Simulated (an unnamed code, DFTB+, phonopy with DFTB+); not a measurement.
# HfO2 (P4_2/mnm): cheap methods against DFT phonons, part 2 of 4

Wanted: phonons of HfO2 (P4_2/mnm) from tight binding beside DFT, with their cost.

unnamed code; DFT LDA, scalar-relativistic, plane waves, PAW (first level; the others are named where they enter).

So far. Step 2 (A probe with smearing): A gap of 3.8 eV opens on this mesh, so the crystal is taken as an insulator; the start stands at -3.9 GPa. Step 4 (Tight relaxation): The pressure is down to 0.001 GPa, small enough for phonons.

### Step 5. Linear response in the unnamed code

Linear response needs no supercell and no finite shift, so it serves as the reference. The response to a field is asked too, for the Born charges and infrared strengths. Its interpolated bands hold the LO-TO term, so only solved modes are compared with the displaced cells.

Contents of input.yaml:

```yaml
crystal:
  lattice:
    - [4.7888534224, 0.0, 0.0]
    - [0.0, 4.7888534224, 0.0]
    - [0.0, 0.0, 3.1857595226]
  atoms:
    - { symbol: Hf, position: [0.0, 0.0, 0.0] }
    - { symbol: Hf, position: [0.5, 0.5, 0.5] }
    - { symbol: O, position: [0.1951099424, 0.8048900576, 0.5] }
    - { symbol: O, position: [0.3048900576, 0.3048900576, 0.0] }
    - { symbol: O, position: [0.6951099424, 0.6951099424, 0.0] }
    - { symbol: O, position: [0.8048900576, 0.1951099424, 0.5] }
kpoints:
  mp_grid: { grid: [4, 4, 8] }
hamiltonian:
  xc: lda
scf:
  occupations: { method: fixed }
output:
  eigenvalues: true
phonons:
  method: dfpt
  dielectric: true
  rigid_motions: translations
  qmesh: [2, 2, 4]
  temperatures: { t_max: 1000, t_step: 50 }
  qpath:
    path:
      - [[0.0, 0.0, 0.0], [0.0, 0.5, 0.0], [0.5, 0.5, 0.0], [0.0, 0.0, 0.0], [0.0, 0.0, 0.5], [0.0, 0.5, 0.5], [0.5, 0.5, 0.5], [0.0, 0.0, 0.5]]
      - [[0.0, 0.5, 0.0], [0.0, 0.5, 0.5]]
      - [[0.5, 0.5, 0.0], [0.5, 0.5, 0.5]]
    npoints: 12
```

Run with:

```
$ dft run input.yaml --threads 2 --pin off --max-ram 5120MiB --backend cpu --events-out ev --progress --plain --runs-dir out
```

Numbers of over 12 decimals in the logs are rounded to 6 here.

What it wrote:

```text
Warning: phonons: the dynamical matrix that this run interpolates holds no multipole term above the dipole-dipole one, and a site of this crystal is no centre of inversion, so its interpolated transverse optical and acoustic branches and sound speeds can stay off near Gamma, and the density of states and the thermodynamics with them. What a run solves at a wave vector of phonons.qpoints, Gamma apart, where the deck admits one, is free of this, and under fd what a larger phonons.supercell samples
[...]
Crystal: 6 atoms, lattice volume = 73.059 Å³
Basis set: ecut = 420 eV, 1431 PW (Γ), exchange–correlation on 72×72×48 points (8 copies of the dense FFT grid, shifted against one another)
Bands: 46, of which v1, the nominal top of the filled ones, is band 38 counted from 1 (37 counted from 0)
Symmetry: 16 space group operations
k-points: 68 of 128 (irreducible under 1 space group operation, time reversal used)
[...]
SCF iter   1: F=—  HF=-33185.927860 eV  |F-HF|=—  |Δ(HF+E_count)|=         —  Δρ=1.84e-2  dr2=2.24e-1  ethr=1.77e-3  ⟨swp⟩=3.5  Hψ=8917  notcnv=0  defer=227
[...]
SCF iter  10: F=-33185.870793 eV  HF=-33185.870793 eV  |F-HF|=2.91e-11  |Δ(HF+E_count)|=  7.28e-12  Δρ=1.26e-7  dr2=1.19e-11  ethr=1.00e-12  ⟨swp⟩=5.5  Hψ=14413  notcnv=0
SCF 1 converged in 10 iterations: F = -33185.870793 eV  dr2 = 1.19e-11
[...]
DFPT response loops at Γ: preconditioner auto → none (the input reference at scf.mixing.eps_inf says where Resta's filter doesn't serve); β = 0.50; Broyden in place of MSR1
── the response to a field inside a basis, on 4×4×8 k-points: an SCF that follows is theirs, and a resumed run solves both again ──
Bands: 39, of which v1, the nominal top of the filled ones, is band 38 counted from 1 (37 counted from 0)
k-points: 12 of 128
[...]
Eigensolver: Dense (12 Hₖ)
SCF iter   1: F=—  HF=-33185.832375 eV  |F-HF|=—  |Δ(HF+E_count)|=         —  Δρ=6.02e-4  dr2=5.36e-5  ethr=1.00e-1
[...]
SCF iter   5: F=-33185.832348 eV  HF=-33185.832348 eV  |F-HF|=3.22e-9  |Δ(HF+E_count)|=   1.03e-7  Δρ=5.59e-6  dr2=1.60e-8  ethr=1.23e-10
SCF 1 converged in 5 iterations: F = -33185.832348 eV  dr2 = 1.60e-8
[...]
NSCF: frozen V_eff on 30 k-points
[...]
DFPT response loops at q = (0, 0, -0.5) (fractional): preconditioner auto → Resta (q_TF=auto, 2.746 Å⁻¹)  ε∞=3.9 (no band partly filled); β = 1.00, the filter's whole step (`scf.mixing.beta` (0.50) is not read by the response loops at its default; to damp them type it under 1.00, their step now; it binds the ground state too); Broyden in place of MSR1
[...]
SCF converged after 10 iterations
Free energy (F): -33185.870793 eV
[...]
Internal energy: -33185.870793 eV  (E = F + TS)
E sigma→0 (E₀):  -33185.870793 eV
Fermi energy:    12.544980 eV
[...]
--- Band table (eV; the first three rows and the last of 68) ---
  k-point 0: bands = [... 34 lower, 11.9180, 12.1608, 12.1608, 12.5450, 16.4219, 16.6055, 17.7576, 18.1429, ... 4 higher]
  k-point 1: bands = [... 34 lower, 11.3417, 11.9589, 11.9589, 12.4366, 16.7643, 17.1105, 17.6349, 18.0930, ... 4 higher]
  k-point 2: bands = [... 34 lower, 11.1832, 11.5075, 11.5075, 12.0428, 17.4293, 17.4785, 18.0211, 18.1933, ... 4 higher]
  k-point 67: bands = [... 34 lower, 11.4313, 11.4313, 12.0895, 12.0895, 17.6437, 17.6437, 18.4117, 18.4117, ... 4 higher]
--- Phonons (Γ-DFPT): 4 representative perturbations + reference, on 68 of 128 k-points (Σ response iterations 15) ---
  k mesh reduced under 1 symmetry operation, with k and −k counted as one. Each operation leaves every solved perturbation unchanged. A smaller set is not considered because the run solves the response to a homogeneous field
  ASR residual: 2.876e-5 → 0.000e0 eV/Å²; symmetrization residual: 1.511e-5 eV/Å²
  ASR residual per site (eV/Å²): 2.05e-5 2.05e-5 2.88e-5 2.88e-5 2.88e-5 2.88e-5
  Γ frequencies (cm⁻¹): 0.00 0.00 0.00 93.54 114.74 203.24 203.24 221.12 221.12 284.51 383.52 423.03 470.32 470.32 496.36 496.36 645.92 806.89
  ε∞ (high-frequency dielectric tensor):
        4.625594     0.000000     0.000000
        0.000000     4.625594     0.000000
        0.000000     0.000000     5.226302
  ε⁰ (static dielectric tensor: ions relaxed, cell fixed):
       26.335439     0.000000     0.000000
        0.000000    26.335439    -0.000000
        0.000000    -0.000000    29.451480
  ε⁰ − ε∞ (ionic part):
       21.709845     0.000000     0.000000
        0.000000    21.709845    -0.000000
        0.000000    -0.000000    24.225178
  softest optical mode at Γ: 93.54 cm⁻¹; the repairs (sum rule, projections) moved no ω² at Γ by more than (2.31 cm⁻¹)²
  Born effective charges Z* (e; rows j = field, columns β = displacement):
    site 0:
         5.36877    0.63204    0.00000
         0.63204    5.36877    0.00000
         0.00000    0.00000    6.28496
    site 1:
         5.36877   -0.63204    0.00000
        -0.63204    5.36877    0.00000
         0.00000    0.00000    6.28496
    site 2:
        -2.68439    1.35889    0.00000
         1.35889   -2.68439    0.00000
         0.00000    0.00000   -3.14248
    site 3:
        -2.68439   -1.35889    0.00000
        -1.35889   -2.68439    0.00000
         0.00000    0.00000   -3.14248
    site 4:
        -2.68439   -1.35889    0.00000
        -1.35889   -2.68439    0.00000
         0.00000    0.00000   -3.14248
    site 5:
        -2.68439    1.35889    0.00000
         1.35889   -2.68439    0.00000
         0.00000    0.00000   -3.14248
  Z* charge neutrality: 5.387e-3 e pre-enforcement
  solved inside a basis spanned on kpoints, on 4×4×8 k-points, its susceptibility summed on 8×8×12: ε∞ is read to err by 1.4e-2, Z* by 2.8e-2 e (field_mesh: kpoints solves on kpoints); Z* is corrected for what the basis lacks
  optical modes at Γ without the LO–TO term, one row a degenerate level:
      ω (cm⁻¹)  modes    IR ((D/Å)²/amu)
         93.54      1             0.0000
        114.74      1             0.0000
        203.24      2            38.5245
        221.12      2            11.8260
        284.51      1            67.1722
        383.52      1             0.0000
        423.03      1             0.0000
        470.32      2            69.1895
        496.36      2             0.0000
        645.92      1             0.0000
        806.89      1             0.0000
  optical modes at Γ + LO–TO along q̂ = [1.0000, 0.0000, 0.0000]:
      ω (cm⁻¹)  modes    IR ((D/Å)²/amu)
         93.54      1             0.0000
        114.74      1             0.0000
[...]
optical modes at Γ + LO–TO along q̂ = [0.0000, 1.0000, 0.0000]:
      ω (cm⁻¹)  modes    IR ((D/Å)²/amu)
[...]
806.89      1             0.0000
  optical modes at Γ + LO–TO along q̂ = [0.0000, 0.0000, 1.0000]:
      ω (cm⁻¹)  modes    IR ((D/Å)²/amu)
         93.54      1             0.0000
        114.74      1             0.0000
        203.24      2            38.5245
        221.12      2            11.8260
        383.52      1             0.0000
        423.03      1             0.0000
        470.32      2            69.1895
        496.36      2             0.0000
        645.92      1             0.0000
        675.40      1            67.1722
        806.89      1             0.0000
--- Phonons (arbitrary-q DFPT): 9 irreducible q on the 2×2×4 mesh ---
  q = [0.0000, 0.0000, 0.0000] (star 1, of the zone-centre solve; hermiticity 1.17e-6, symmetrization 5.81e-7): 0.00 0.00 0.00 93.54 114.74 203.24 203.24 221.12 221.12 284.51 383.52 423.03 470.32 470.32 496.36 496.36 645.92 806.89
  q = [0.0000, 0.0000, 0.2500] (star 2, 4 solved perturbations in 272 linear systems a pass and spin channel, the states on 80 of 128 k-point pairs; hermiticity 3.96e-8, symmetrization 9.42e-13): 62.42 62.42 156.66 173.57 186.47 186.47 188.84 251.94 251.94 351.04 429.61 429.61 497.37 514.69 514.69 625.36 673.87 768.50
[...]
q = [0.0000, -0.5000, 0.0000] (star 2, 6 solved perturbations on 50 of 128 k-point pairs; hermiticity 8.61e-8, symmetrization 1.14e-13): 79.07 79.07 135.97 135.97 163.81 163.81 214.11 214.11 349.68 349.68 365.90 365.90 496.37 496.37 568.23 568.23 773.83 773.83
[...]
sum rule: each row above includes the acoustic sum rule's correction from the zone centre's row sums; it moved no ω² by more than (0.84 cm⁻¹)²
  mesh force constants: q→R imaginary residual 6.91e-18; ASR residual 2.876e-5 → 0.000e0 eV/Å²; symmetrization residual 1.776e-14 eV/Å²
  interpolated dispersion: 112 rows × 18 modes
  density of states and harmonic sums: on the 14×14×20 q-mesh, interpolated from the force constants of a 2×2×4 supercell (with the dipole–dipole term)
  largest difference from the sums on the solved wave vectors: F 3.02e-2 eV, S 4.66e-5 and C_V 1.58e-5 eV/K
  zero-point energy: 0.390558 eV/cell   skipped modes (ω ≤ 0): 3   left out of the sums: 4.25e-5 of the cell's modes: C_V's classical limit lies that fraction below 3 k_B per atom; for a crystal, a wire or a layer, F and S can be off by more, and a phonons.interpolated_qmesh denser along its periods is the remedy for the sampling
```

The job ended after 3.4 min (2 threads of AMD EPYC 9R45, shared host; peak memory 1.3 GiB; 6.6 min of CPU time).

Numbers from this step:

| Quantity | Value |
| --- | --- |
| sum-rule residual before enforcement | 2.88e-5 eV/Å² |
| miss of the charge sum rule | 0.005387 e |
| estimated error of the dielectric tensor | 0.01376 |
| estimated error of the Born charges | 0.02822 e |
| lowest frequency on the path | 0 cm⁻¹ |
| share of modes beyond 3i cm⁻¹ on the dense interpolated mesh | 0 |
| mean frequency | 350 cm⁻¹ |
| Debye temperature (second moment) | 755 K |
| logarithmic mean frequency | 282.6 cm⁻¹ |
| highest optical zone-centre mode (no LO-TO term) | 806.9 cm⁻¹ |
| lowest optical zone-centre mode | 93.54 cm⁻¹ |
| mean high-frequency dielectric constant | 4.826 |
| largest Born charge in size (third of the trace) | 5.674 e |
| mean static dielectric constant | 27.37 |

Frequencies (cm⁻¹) at each irreducible wavevector; negative means imaginary. Frequencies by wavevector:

```
 q (fractions)  star  mode 1  mode 2  mode 3  mode 4  mode 16  mode 17  mode 18
         0 0 0     1       0       0       0   93.54    496.4    645.9    806.9
      0 0 0.25     2   62.42   62.42   156.7   173.6    625.4    673.9    768.5
      0 0 -0.5     1   82.16   82.16   145.7   145.7    577.4    698.3    698.3
      0 -0.5 0     2   79.07   79.07     136     136    568.2    773.8    773.8
   0 -0.5 0.25     4   109.8   109.8   122.6   122.6    577.3    726.5    726.5
   0 -0.5 -0.5     2   78.56   78.56     113     113    577.1    684.5    684.5
   -0.5 -0.5 0     1   48.91   48.91   76.53   76.53    498.8    782.2    782.2
-0.5 -0.5 0.25     2   62.04   62.04   165.6   165.6    520.3      746      746
-0.5 -0.5 -0.5     1   57.52   57.52   159.5   159.5    519.5    708.4    708.4
```

No LO-TO term; unit eigenvectors of the mass-weighted matrix. Modes at Γ, with each element's share of the kinetic energy:

```
mode  frequency (cm⁻¹)  Hf %  O %
   1               0.0    85   15
   2               0.0    85   15
   3               0.0    85   15
   4              93.5    97    3
   5             114.7     0  100
   6             203.2    21   79
   7             203.2    21   79
   8             221.1    90   10
   9             221.1    90   10
  10             284.5    15   85
  11             383.5     0  100
  12             423.0     3   97
  13             470.3     4   96
  14             470.3     4   96
  15             496.4     0  100
  16             496.4     0  100
  17             645.9     0  100
  18             806.9     0  100
```

Displacements in mode 4 (93.5 cm⁻¹), the largest set to 1:
```
Hf1  0.00  0.00  1.00
Hf2  0.00  0.00 -1.00
O3   0.00  0.00  0.41
O4   0.00  0.00 -0.41
O5   0.00  0.00 -0.41
O6   0.00  0.00  0.41
```

Displacements in mode 13 (470.3 cm⁻¹), the largest set to 1:
```
Hf1 -0.02 -0.03  0.00
Hf2 -0.08 -0.08  0.00
O3  -0.43 -0.35  0.00
O4   1.00  0.97  0.00
O5   1.00  0.97  0.00
O6  -0.43 -0.35  0.00
```

Transverse modes. Lines of the infrared spectrum (strongest = 100):

```
position (cm⁻¹)  label  IR intensity ((D/Å)²/amu), degenerate modes summed, relative
             94    B1u                                                           0.0
            115    B1g                                                           0.0
            203     Eu                                                            56
            221     Eu                                                            17
            284    A2u                                                            97
            384    A2g                                                           0.0
            423    B1u                                                           0.0
            470     Eu                                                           100
            496     Eg                                                           0.0
            646    A1g                                                           0.0
            807    B2g                                                           0.0
```

The lowest mode on the 2×2×4 mesh, acoustic ones at Γ apart, lies at 49 cm⁻¹.

### Step 6. Relaxing the atoms, DFTB+ GFN1-xTB

The cell is kept, and the atoms are brought to rest at this level, so that the force constants belong to its own geometry. Extended tight binding keeps a minimal basis and fitted matrix elements, to save cost against DFT; its parameters were fitted to molecules.

This step: GFN1-xTB tight binding, periodic (DFTB+ 25.1).

Contents of relax.py:

```python
import os
import numpy as np
from ase.io import read, write
from ase.units import Rydberg
from ase.calculators.dftb import Dftb
from ase.constraints import FixSymmetry
from ase.optimize import BFGS

def calculator(label):
    return Dftb(label=label, directory=label, kpts={'size': (4, 4, 8), 'gamma': True}, Hamiltonian_='xTB', Hamiltonian_Method='GFN1-xTB', Hamiltonian_SCCTolerance=1e-8, Hamiltonian_MaxSCCIterations=200, Hamiltonian_Filling='Fermi { Temperature [K] = 300 }', Hamiltonian_Mixer='Broyden { MixingParameter = 0.1 }')

atoms = read('POSCAR')
atoms.set_constraint(FixSymmetry(atoms))
atoms.calc = calculator('relax')
opt = BFGS(atoms, trajectory='relax.traj')
if not opt.run(fmax=0.002, steps=60):
    raise RuntimeError('relaxation not converged')
print('cell', atoms.cell.cellpar().round(4), 'volume per atom', round(atoms.get_volume() / len(atoms), 4))
atoms.set_constraint()
if not os.environ.get('OMPI_COMM_WORLD_RANK', '0').strip('0'):
    write('POSCAR_relaxed', atoms, format='vasp', direct=True, parallel=False)
```

Contents of POSCAR:

```
Hf O 
 1.0000000000000000
     4.7888534223661301    0.0000000000000000    0.0000000000000000
     0.0000000000000000    4.7888534223661301    0.0000000000000000
     0.0000000000000000    0.0000000000000000    3.1857595226074245
 Hf  O  
   2   4
Direct
 -0.0000000000000000 -0.0000000000000000  0.0000000000000000
  0.4999999999999999  0.4999999999999999  0.5000000000000000
  0.1951099423695208  0.8048900576304790  0.5000000000000000
  0.3048900576304792  0.3048900576304792  0.0000000000000000
  0.6951099423695208  0.6951099423695208  0.0000000000000000
  0.8048900576304790  0.1951099423695208  0.5000000000000000
```

Run with:

```
$ OMP_NUM_THREADS=2 python relax.py
```

What it wrote:

```text
[clock times left out]
Step          Energy          fmax
BFGS:    0     -583.236815        0.308513
BFGS:    1     -583.242080        0.288831
BFGS:    2     -583.284059        0.040090
BFGS:    3     -583.284925        0.001323
cell [ 4.7889  4.7889  3.1858 90.     90.     90.    ] volume per atom 12.1766
```

The steps of the relaxation:

```
step  energy less that of the first step (eV)  largest force (eV/Å)
   1                                   0.0000                0.3085
   2                                  -0.0053                0.2888
   3                                  -0.0472                0.0401
   4                                  -0.0481                0.0013
```

The atoms that moved most (Å):

```
atom      dx      dy     dz  length
  O4  -0.056  -0.056  0.000   0.080
  O3   0.056  -0.056  0.000   0.080
  O6  -0.056   0.056  0.000   0.080
  O5   0.056   0.056  0.000   0.080
```

Final coordinates:

```xyz
6
Lattice="4.7889 0.0000 0.0000 0.0000 4.7889 0.0000 0.0000 0.0000 3.1858" Properties=species:S:1:pos:R:3 pbc="T T T"
Hf    0.0000    0.0000    0.0000
Hf    2.3944    2.3944    1.5929
O     0.9906    3.7983    1.5929
O     1.4039    1.4039    0.0000
O     3.3850    3.3850    0.0000
O     3.7983    0.9906    1.5929
```

The free energy falls by 8.0 meV an atom, and the optimiser's largest gradient ends at 0.001 eV/Å.

### Step 7. Forces on displaced supercells, DFTB+ GFN1-xTB

Moving one atom of a 2×2×4 supercell by 0.03 Å and reading all forces gives a row of force constants; symmetry keeps the number of cells small.

Contents of forces.py:

```python
import os
import numpy as np
from ase.io import read, write
from ase.units import Rydberg
from ase.calculators.dftb import Dftb
from glob import glob

def calculator(label):
    return Dftb(label=label, directory=label, kpts={'size': (2, 2, 2), 'gamma': True}, Hamiltonian_='xTB', Hamiltonian_Method='GFN1-xTB', Hamiltonian_SCCTolerance=1e-8, Hamiltonian_MaxSCCIterations=200, Hamiltonian_Filling='Fermi { Temperature [K] = 300 }', Hamiltonian_Mixer='Broyden { MixingParameter = 0.1 }')

forces = []
for name in sorted(glob('POSCAR-*')):
    atoms = read(name, format='vasp')
    atoms.calc = calculator(name.replace('POSCAR', 'disp'))
    forces.append(atoms.get_forces())
    print(name, 'energy', round(atoms.get_potential_energy(), 6), 'eV  largest force', round(float(abs(forces[-1]).max()), 5), 'eV/A', flush=True)
np.save('forces.npy', np.array(forces))
```

Contents of POSCAR:

```
Hf O 
 1.0000000000000000
     4.7888533999999989    0.0000000000000000    0.0000000000000000
     0.0000000000000000    4.7888533999999989    0.0000000000000000
     0.0000000000000000    0.0000000000000000    3.1857594999999996
 Hf  O  
   2   4
Direct
  0.0000000000000000  0.0000000000000000  0.0000000000000000
  0.5000000000000000  0.5000000000000000  0.5000000000000000
  0.2068499000000000  0.7931500999999999  0.5000000000000000
  0.2931501000000000  0.2931501000000000  0.0000000000000000
  0.7068499000000000  0.7068499000000000  0.0000000000000000
  0.7931500999999999  0.2068499000000000  0.5000000000000000
```

Contents of displace.py:

```python
import phonopy
from phonopy.interface.calculator import read_crystal_structure, write_supercells_with_displacements
cell, info = read_crystal_structure('POSCAR', interface_mode='vasp')
ph = phonopy.Phonopy(cell, supercell_matrix=[2, 2, 4], primitive_matrix='P')
ph.generate_displacements(distance=0.03)
write_supercells_with_displacements('vasp', ph.supercell, ph.supercells_with_displacements)
ph.save('phonopy_disp.yaml')
print(len(ph.supercells_with_displacements), 'displaced supercells of', len(ph.supercell), 'atoms')
```

Run with:

```
$ python displace.py
$ OMP_NUM_THREADS=2 python forces.py
```

What it wrote:

```text
POSCAR-001 energy -9332.557746 eV  largest force 0.1909 eV/A
POSCAR-002 energy -9332.558612 eV  largest force 0.0715 eV/A
POSCAR-003 energy -9332.558576 eV  largest force 0.07196 eV/A
```

The largest force components lie between 0.071 and 0.19 eV/Å.

[end of part 2 of 4]

[Host names and launcher messages were left out of these logs when they were recorded.]

[Logs are printed without paths, hosts, clocks, repeated set-up lines and the standing remarks that a program may print on its own settings, such as how far it seeks lower states.]

[Hosts, paths, dates, database ids (printed as entryN), source tags and the programs' standing remarks are cut or masked in the printed files.]
